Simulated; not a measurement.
# GaN (F-43m): C_N, q = +1, part 2 of 2

Wanted: the geometry of C_N at charge +1 in GaN (F-43m), and the states that it brings. We take a cell of 54 host atoms with 1 N taken out and 1 C put in.

Plane-wave PAW DFT, r2SCAN; relaxation and single points of a defect supercell at fixed charge in a uniform background.

So far: The starting structure; Relaxing the atoms, r2SCAN.

### 3. Single point

Level of this step: plane-wave PAW DFT, r2SCAN; single point of a charged defect supercell on the structure relaxed with r2SCAN; PAW set soft_1.

This run also reports how far each state near the gap is spread, and the spin density at the nuclei.

File qp1_M2.point/input.yaml:

```yaml
crystal:
  checkpoint: "../qp1_M2.relax.run"
  host: checkpoint
total_charge: 1
basis:
  ecutwfc: 500
  xc_grid: 2
hamiltonian:
  xc: r2scan
  pseudopotentials: { kind: paw, paw: { folder: soft_1 } }
kpoints:
  mp_grid: { grid: [2, 2, 2], shift: [0.5, 0.5, 0.5] }
magnetization:
  spin_polarized: true
  initial_magnetization: 2
  spin_locking: { lock_magnetization: hard }
scf:
  occupations: { method: fermi_dirac, width: 0.01 }
  max_iter: 60
output:
  forces: true
  eigenvalues: true
  charged_corrections:
    epsilon: 6.0
    static_epsilon: 10.56
    defect_position: [0.416667, 0.416667, 0.416667]
  eigenstates: { localisation: true }
  populations: true
  efg: {}
  band_densities: [{ bands: [v1, v1] }, { bands: [c1, c1] }]
  write_density: true
  write_potential: true
  volumetric_format: npy
checkpoint:
  read: "../qp1_M2.relax.run"
  write: "../qp1_M2.point.run"
  compress: false
  write_wavefunctions: false
  write_every: 100000
```

Command:

```
dft run input.yaml --threads 4 --pin off --max-ram 15073MiB --backend cpu --events-out ev --progress --plain --runs-dir out
```

Numbers of over 12 decimals in the logs are rounded to 6 here.

The log of the run:

```text
[...]
crystal.checkpoint: the structure is that of <dir>, a `relax` run, at its step 4: its result, under r2scan at a charge of 1 e; 54 atoms read, 0 with a starting moment; crystal.structure_sha256 for this input is
[...]
Crystal: 54 atoms, lattice volume = 614.353 Å³
Basis set: ecut = 500 eV, 15593 PW (Γ), exchange–correlation on 144×144×144 points (8 copies of the dense FFT grid, shifted against one another)
Bands: 297, of which v1, the nominal top of the filled ones, is band 242 counted from 1 (241 counted from 0)
Symmetry: 1 space group operations
[...]
k-points: 4 of 8 (time reversal used)
[...]
Stability of the state it starts from, as read at its close in the collinear treatment: not read, because the mixer in use, unlike msr1, does not test its closes by its own steps (another_mixer); its run was given moments
Starting moments: Σ|m| = 2 μB on 54 of 54 sites; this step starts from the density that it was given
[...]
SCF iter   2: F=-112634.701995 eV  HF=-112634.701995 eV  |F-HF|=8.96e-9  |Δ(HF+E_count)|=   8.88e-9  Δρ=5.26e-7 (↑5.26e-7 ↓5.26e-7)  dr2=4.28e-9  dr2_τ=2.27e-11  dr2_m=9.04e-12  M=2.000 μB ∫|m|=2.302 μB  ethr=1.55e-12  ⟨swp⟩=5.0  Hψ=10151  notcnv=0
SCF 1 converged in 2 iterations: F = -112634.701995 eV  dr2 = 4.28e-9
[...]
this state was not tested for a lower state beside it, because the mixer in use, unlike msr1, does not test its closes by its own steps (another_mixer; see scf.mixing.algorithm and scf.lower_state_search)
SCF converged after 2 iterations
Magnetization: 2.0000 μB (243.0000 up, 241.0000 down)
Absolute magnetization: 2.3016 μB (∫|ρ↑−ρ↓|, with the PAW one-centre terms)
[...]
Per-site moments (μB) at R_I (Å): [(0.0001711, 0.802886), (0.017867, 0.801066), (0.00328836, 0.801058), [... 51 left out ...]
Free energy (F): -112634.701995 eV
[...]
Internal energy: -112634.701990 eV  (E = F + TS)
E sigma→0 (E₀):  -112634.701993 eV
Entropy (-TS):   -0.000005 eV (-0.000 meV/atom)
Fermi energy:    9.434722 (↑ 10.852243, ↓ 9.402584) eV
[...]
--- Forces (eV/Å), atoms counted from 1 ---
  atom   1  Ga     0.00075137    -0.00334851     0.00225680
  atom   2  N     -0.00026786     0.00188125    -0.00353962
  [... 7 atoms left out ...]
  atom  10  N      0.00634220    -0.00193516    -0.00019728
  [... 1 atom left out ...]
  atom  12  N      0.00202661     0.00183794    -0.00257271
  [... 9 atoms left out ...]
  atom  22  N     -0.00059358    -0.00572742    -0.00167319
  [... 1 atom left out ...]
  atom  24  N     -0.00075521     0.00831379    -0.00422326
  [... 2 atoms left out ...]
  atom  27  Ga    -0.01231344     0.00136992    -0.01004574
  atom  28  C      0.01932111     0.00482323    -0.00014744
  atom  29  Ga    -0.00296027    -0.01438094    -0.00057065
  atom  30  N      0.00683667     0.00751406    -0.00387269
  [... 2 atoms left out ...]
  atom  33  Ga    -0.00060996     0.00636360     0.00211482
  [... 11 atoms left out ...]
  atom  45  Ga    -0.00618165    -0.00613966     0.01118278
  [... 9 atoms left out ...]
  max |Σ_I F_I| component: 7.96e-3 eV/Å
--- PAW observables at the nuclei: V_zz in 10²¹ V/m², potentials from the cell's mean, atoms counted from 1 ---
  [... 18 lines on atoms farther from the defect left out ...]
  atom  10  N  V_zz =    +0.707225   η = 0.7197   by run symmetry: allowed
            electrostatic potential = -517.694153 V   contact ρ = 1412.627426 e/Å³   contact ρ_s (e/Å³): all electrons +0.076760, valence +0.178523
  [... 2 lines on atoms farther from the defect left out ...]
  atom  12  N  V_zz =    +0.771152   η = 0.5865   by run symmetry: allowed
[...]
atom  22  N  V_zz =    +0.730677   η = 0.7061   by run symmetry: allowed
[...]
atom  24  N  V_zz =    +0.767030   η = 0.5891   by run symmetry: allowed
[...]
atom  27  Ga V_zz =    +1.419413   η = 0.0670   by run symmetry: allowed
[...]
atom  28  C  V_zz =    +0.570879   η = 0.0447   by run symmetry: allowed
[...]
atom  29  Ga V_zz =    -0.223913   η = 0.7570   by run symmetry: allowed
[...]
atom  30  N  V_zz =    +0.699887   η = 0.7002   by run symmetry: allowed
[...]
atom  33  Ga V_zz =    +0.202994   η = 0.6686   by run symmetry: allowed
[...]
atom  45  Ga V_zz =    -0.307616   η = 0.5472   by run symmetry: allowed
[...]
--- Charged-cell corrections in eV (Makov–Payne, q = +1.000 e, ε = 6.000 of the electrons, 10.560 with the ions) ---
[...]
E_corr1          = +0.407697  (monopole, q²α_M/2εL)
  F Makov-Payne    = n/a  (the rows are of the electrons' constant alone; dft place-levels tells what screens the charge)
[...]
--- Band table (eV; the first three rows and the last of 8) ---
[...]
[... further k-points left out ...]
--- Löwdin populations: 54 sites ---
  site symbol       q [e]    m [muB]
     0     Ga     12.1482    -0.0011
     1      N      5.7912     0.0236
  [... 7 atoms left out ...]
     9      N      5.7739     0.0912
  [... 1 atom left out ...]
    11      N      5.7722     0.0971
  [... 9 atoms left out ...]
    21      N      5.7735     0.0927
  [... 1 atom left out ...]
    23      N      5.7723     0.0970
  [... 2 atoms left out ...]
    26     Ga     12.1930     0.0006
    27      C      4.6816     0.7736
    28     Ga     12.1994    -0.0114
    29      N      5.7735     0.0923
  [... 2 atoms left out ...]
    32     Ga     12.1994    -0.0113
  [... 11 atoms left out ...]
    44     Ga     12.1997    -0.0118
  [... 9 atoms left out ...]
  spilling = 0.001592 (of n_electrons = 484.000000)
--- Band densities, each state counted as filled ---
  window                                       electrons  max residual (eV)  cut levels
  bands: [v1, v1]                    1.000000 + 1.000000             2.3e-5           1
  bands: [c1, c1]                    1.000000 + 1.000000             2.0e-5           1
```

Run time: 2.1 min. Hardware: 4 threads of Arm Neoverse V1, shared host; peak memory 4.9 GiB.

States next to the filling edge at the first k-point, on the run's own zero (eigenstates.tsv). The participation number counts the atoms that a state is spread over, of 54; bands count from 0.

| spin | band | energy (eV) | occupation | participation | largest share on | share |
| --- | --- | --- | --- | --- | --- | --- |
| down | 235 | 8.662 | 1.00 | 32.0 | N12 | 0.05 |
| down | 236 | 8.803 | 1.00 | 30.9 | N18 | 0.06 |
| down | 237 | 8.804 | 1.00 | 30.9 | N54 | 0.05 |
| down | 238 | 9.148 | 1.00 | 27.0 | C28 | 0.07 |
| down | 239 | 9.149 | 1.00 | 27.0 | C28 | 0.07 |
| down | 240 | 9.310 | 1.00 | 6.8 | C28 | 0.34 |
| down | 241 | 9.728 | 0.00 | 10.3 | C28 | 0.25 |
| down | 242 | 9.731 | 0.00 | 10.2 | C28 | 0.25 |
| down | 243 | 12.395 | 0.00 | 52.9 | N2 | 0.02 |
| down | 244 | 14.095 | 0.00 | 52.9 | N2 | 0.03 |
| down | 245 | 14.113 | 0.00 | 50.7 | Ga33 | 0.03 |
| up | 237 | 8.689 | 1.00 | 28.6 | N50 | 0.07 |
| up | 238 | 8.728 | 1.00 | 12.7 | C28 | 0.22 |
| up | 239 | 8.947 | 1.00 | 25.3 | C28 | 0.12 |
| up | 240 | 8.948 | 1.00 | 25.3 | C28 | 0.12 |
| up | 241 | 9.367 | 1.00 | 31.0 | C28 | 0.08 |
| up | 242 | 9.367 | 1.00 | 31.0 | C28 | 0.09 |
| up | 243 | 12.330 | 0.00 | 53.1 | N2 | 0.02 |
| up | 244 | 14.047 | 0.00 | 52.9 | Ga27 | 0.03 |
| up | 245 | 14.096 | 0.00 | 50.6 | Ga33 | 0.03 |
| up | 246 | 14.097 | 0.00 | 50.6 | Ga7 | 0.03 |
| up | 247 | 14.159 | 0.00 | 50.2 | Ga53 | 0.03 |

Under r2SCAN at the first k-point of a 2×2×2 shifted mesh, the highest filled state is spin up, spread over 31 of 54 atoms, and the lowest empty one, 0.36 eV above it, is spin down, spread over 10 of 54 atoms.

Valence electrons by atom (Löwdin), nearest atoms first, with the excess over far atoms of the same element, which can also hold differences between inequivalent host sites (the log counts sites from 0):

| atom | distance from the centre (Å) | electrons | excess |
| --- | --- | --- | --- |
| C28 | 0.01 | 4.682 | - |
| Ga29 | 1.99 | 12.199 | 0.050 |
| Ga27 | 1.99 | 12.193 | 0.044 |
| Ga33 | 2.00 | 12.199 | 0.050 |
| Ga45 | 2.00 | 12.200 | 0.050 |
| N22 | 3.18 | 5.773 | -0.019 |
| N10 | 3.18 | 5.774 | -0.018 |
| N12 | 3.19 | 5.772 | -0.020 |

The largest moments in the atoms' spheres: C28 0.49, N44 0.08, N32 0.07, N12 0.07, N40 0.07, N24 0.07 μB.

Contact couplings A = (2/3) μ0 ge μB gN μN ρs / (2S h), for each element's most abundant magnetic isotope:

| atom | isotope | distance from the centre (Å) | contact spin density (e/Å³) | A (MHz) |
| --- | --- | --- | --- | --- |
| Ga45 | 69Ga | 2.00 | -1.31 | -104.1 |
| Ga33 | 69Ga | 2.00 | -1.30 | -103.9 |
| Ga29 | 69Ga | 1.99 | -1.30 | -103.9 |
| Ga27 | 69Ga | 1.99 | -1.18 | -94.0 |
| Ga7 | 69Ga | 4.90 | -0.511 | -40.7 |
| Ga3 | 69Ga | 4.91 | -0.510 | -40.7 |
| Ga19 | 69Ga | 4.90 | -0.510 | -40.7 |
| C28 | 13C | 0.01 | 0.470 | 39.2 |
| Ga21 | 69Ga | 4.90 | -0.405 | -32.3 |
| Ga25 | 69Ga | 4.90 | -0.404 | -32.2 |

Spin density in the ac plane at fractional y = 0.417, through the centre, with atoms of N and C within 0.45 Å of it.

Values in e/Å³, 13 rows by 16 columns, each cell a mean:
```
0.00 0.00 0.00 0.00 0.00 0.00 0.00 0.01 0.00 0.00 0.00 0.00 0.00 0.01 0.00 0.00
0.01 0.00 0.00 0.00 0.00 0.01 0.01 0.00 0.00 0.00 0.00 0.00 0.00 0.00 0.00 0.00
0.07 0.05 0.00 0.00 0.00 0.01 0.07 0.04 0.00 0.00 0.00 0.02 0.01 0.00 0.00 0.01
0.01 0.06 0.07 0.00 0.00 0.01 0.07 0.05 0.00 0.00 0.00 0.01 0.02 0.01 0.00 0.00
0.00 0.01 0.02 0.00 0.00 0.00 0.00 0.02 0.00 0.00 0.00 0.00 0.00 0.00 0.00 0.00
0.00 0.00 0.00 0.00 0.01 0.02 0.02 0.00 0.00 0.00 0.00 0.00 0.00 0.00 0.00 0.00
0.02 0.02 0.01 0.00 0.02 0.11 0.19 0.08 0.01 0.00 0.01 0.02 0.02 0.00 0.00 0.01
0.06 0.08 0.06 0.00 0.01 0.11 0.30 0.27 0.07 0.00 0.01 0.08 0.08 0.03 0.00 0.01
0.01 0.01 0.02 0.00 0.00 0.02 0.11 0.15 0.07 0.01 0.00 0.01 0.01 0.01 0.00 0.00
0.00 0.00 0.00 0.00 0.00 0.00 0.00 0.02 0.01 0.00 0.00 0.00 0.00 0.00 0.00 0.00
0.00 0.00 0.00 0.00 0.00 0.01 0.02 0.00 0.00 0.00 0.01 0.02 0.00 0.00 0.00 0.00
0.01 0.02 0.01 0.00 0.00 0.01 0.08 0.05 0.00 0.00 0.01 0.09 0.04 0.01 0.00 0.00
0.00 0.01 0.01 0.00 0.00 0.01 0.06 0.04 0.00 0.00 0.00 0.01 0.07 0.04 0.00 0.00
```
Columns run along a (9.5 Å), rows up along c (9.5 Å). Atoms in or near the plane, at fractional coordinates: N at (0.08, 0.08), N at (0.08, 0.42), N at (0.08, 0.75), N at (0.42, 0.08), C at (0.42, 0.42), N at (0.42, 0.75), N at (0.75, 0.08), N at (0.75, 0.42), N at (0.75, 0.75).

Valence density in the ac plane at fractional y = 0.417, through the centre, with atoms of N and C within 0.45 Å of it. It is the smooth field of the valence electrons, not physical close to the nuclei.

Ten even steps from '_' (0.1 e/Å³) to '@' (3.3 e/Å³), each cell a mean:
```
::..__....__..::--::........__..::--::........__..::--
::..____________..::..____________..::..____________..
....______________....______________....______________
::::..__________..::::..__________..::::..__________..
==##**--________..==##**--________..==##**--________..
--@@@@%%::______..--%%@@%%--______..--%%@@%%::______..
::++@@@@==........::++@@@@++....__..::++@@@@++....__..
..::--==--....::::....--==--....::::..::--==--....::::
::..__....__..::--::..__....__..::--::........__..::--
::..____________......____________..::..____________..
....______________....______________....______________
::::..____________::::..__________..::::..__________..
==##**--________..::==--::________..--##**--________..
--@@@@%%::________::======::________--%%@@%%--______..
::++@@@@==..____....--====--....____::++@@@@++....__..
..::--==--......::....::--::......::....--==--....::::
::..__....__..::--::..__....__....--::........__..::--
::..____________......____________..::..____________..
....______________....______________....______________
::::..__________..::::..____________::::..__________..
==##**--________..--##**--________..--##**--________..
--%%@@%%--______..--%%@@%%::________--%%@@%%--______..
::++@@@@++....__..::++@@@@++..____..::++@@@@++....__..
..::--==--....::::..::--==--....::::..::--==--....::::
```
Columns run along a (9.5 Å), rows up along c (9.5 Å). Atoms in or near the plane, at fractional coordinates: N at (0.08, 0.08), N at (0.08, 0.42), N at (0.08, 0.75), N at (0.42, 0.08), C at (0.42, 0.42), N at (0.42, 0.75), N at (0.75, 0.08), N at (0.75, 0.42), N at (0.75, 0.75).

Electrostatic potential energy in the ac plane at fractional y = 0.417, through the centre, with atoms of N and C within 0.45 Å of it. With pseudopotentials it is smooth inside the atoms' cores, unlike the true potential.

Ten even steps from '_' (-39 eV) to '@' (13 eV), each cell a mean:
```
%%##@@@@@@@@##%%@@%%##@@@@@@@@####@@%%##@@@@@@@@%%##@@
####%%@@@@@@@@########%%@@@@@@@@########%%@@@@@@@@####
##%%%%@@@@@@@@@@%%##%%%%@@@@@@@@@@%%##%%%%@@@@@@@@@@%%
%%##%%@@@@@@@@@@@@%%##%%@@@@@@@@@@@@%%%%%%@@@@@@@@@@@@
++::--##@@@@@@@@@@**::--##@@@@@@@@@@**::--##@@@@@@@@@@
**____..##@@@@@@@@**..__..##@@@@@@@@**..__..##@@@@@@@@
%%==____++%%######%%==____++%%######%%==____++%%######
##%%**++##%%####%%##%%##++##%%####%%##%%**++##%%####%%
%%##@@@@@@@@%%##@@%%##@@@@@@@@%%##@@%%##@@@@@@@@##%%@@
####%%@@@@@@@@########%%@@@@@@@@########%%@@@@@@@@####
##%%%%@@@@@@@@@@%%##%%@@@@@@@@@@@@%%##%%%%@@@@@@@@@@%%
%%##%%@@@@@@@@@@@@%%##%%@@@@@@@@@@@@%%##%%@@@@@@@@@@@@
++::--##@@@@@@@@@@**::::**@@@@@@@@@@**::--##@@@@@@@@@@
**____..##@@@@@@@@**____..##@@@@@@@@**..__..##@@@@@@@@
%%==____++%%%%##%%%%==____==%%%%##%%%%==____==%%####%%
##%%**++##%%########%%**++**%%########%%**++**%%####%%
%%##@@@@@@@@##%%@@####@@@@@@@@%%##@@%%##%%@@@@@@####@@
####%%@@@@@@%%########%%@@@@@@@@########%%@@@@@@@@####
##%%%%@@@@@@@@@@%%##%%@@@@@@@@@@@@%%####%%@@@@@@@@@@%%
%%##%%@@@@@@@@@@@@%%%%%%@@@@@@@@@@@@%%%%%%@@@@@@@@@@@@
**::--##@@@@@@@@@@**::--##@@@@@@@@@@**::--##@@@@@@@@@@
**..__..##@@@@@@@@**..__..##@@@@@@@@**..__..##@@@@@@@@
%%==____++%%######%%==____++%%####%%%%==____==%%######
##%%**++##%%####%%##%%**++**%%####%%##%%**++**%%####%%
```
Columns run along a (9.5 Å; values clipped at the 3rd and 97th percentile), rows up along c (9.5 Å). Atoms in or near the plane, at fractional coordinates: N at (0.08, 0.08), N at (0.08, 0.42), N at (0.08, 0.75), N at (0.42, 0.08), C at (0.42, 0.42), N at (0.42, 0.75), N at (0.75, 0.08), N at (0.75, 0.42), N at (0.75, 0.75).

From the caveats of place-levels on the r2SCAN run of this state at a 2×2×2 shifted mesh, each cut to its opening words:

- charge +1 (2 μB): it parts from the run at its places by a charge that spreads by about 1.4 Å along one vector (1.3 Å or more is wide), by its potential at epsilon 6, taken for [...]
- charge +1 (2 μB): a band-filling correction moves a carrier to the host's band edge, which changes its energy by -0.017 eV
- charge +1 (2 μB): its alignment with the host at atomic sites is doubtful: the mean over the far sites moves by -0.1070 eV from their farther parts to their nearer, more than [...]
- charge +1 (2 μB): flagged: stability check not made

### 4. Summary of results

```
charge                                                                 : +1
total moment                                                           : 2.00 μB, locked in the input
energy gained in the first finished relaxation of this state as set up : 1.32 eV, from the randomly displaced start
largest displacement from the ideal sites                              : 0.05 Å
neighbours of C28                                                      : Ga 1.99, Ga 1.99, Ga 1.99, Ga 2.00, N 3.18, N 3.18, N 3.19, N 3.19, N 3.19, N 3.19, N 3.19, N 3.19, N 3.19, N 3.19 Å
move of C28 off its site                                               : 0.01 Å
highest filled state at the first k-point                              : spin up, spread over 31 of 54 atoms
lowest empty state at the first k-point                                : 0.36 eV above it, spin down, spread over 10 of 54 atoms
largest moment in an atom's sphere                                     : 0.49 μB on C28
```

What this shows: At charge +1 the cell relaxes by 1.32 eV from its start (a figure that depends in part on that start) in its first finished relaxation; after the last one (r2SCAN) atoms stand up to 0.05 Å from the ideal sites; at the first k-point the highest filled state is spread over 31 of 54 atoms and the lowest empty one lies 0.36 eV above it. place-levels (r2SCAN) holds charge +1 at 2 μB (lowest) and 0 μB (0.01 eV over the lowest), and puts (+1/0) at -0.08 eV (with band filling) above the valence top, with a gap of 2.17 eV. The energy fell by 1.322 eV from the randomly displaced start; against the sites as typed, Ga27 ends farthest off, by 0.05 Å, once the mean shift is taken out. Against a neutral run at the same places, place-levels reads the difference in charge as wide (1.39 Å where it is widest against the cell, wide from 1.35 Å); the carrier so read can be that of either run. Under r2SCAN at a 2×2×2 shifted mesh, the place-levels run that reads this state adds a band-filling term of -0.02 eV, which it does where it finds carriers beyond a band edge of the host. Keep in mind: r2SCAN makes the gap too small and tends to spread out bound carriers.

[Logs are printed without paths, hosts, clocks, repeated set-up lines and the standing remarks that a program may print on its own settings, such as how far it seeks lower states.]

[Hosts, paths, dates, database ids (printed as entryN), source tags and the programs' standing remarks are cut or masked in the printed files.]

[A defect's name tells the site on which it was built; relaxed atoms can leave that site.]

[For some hosts the program warned that the k-mesh of the response run may be too coarse for force constants and the static dielectric constant; such warnings are not shown here.]
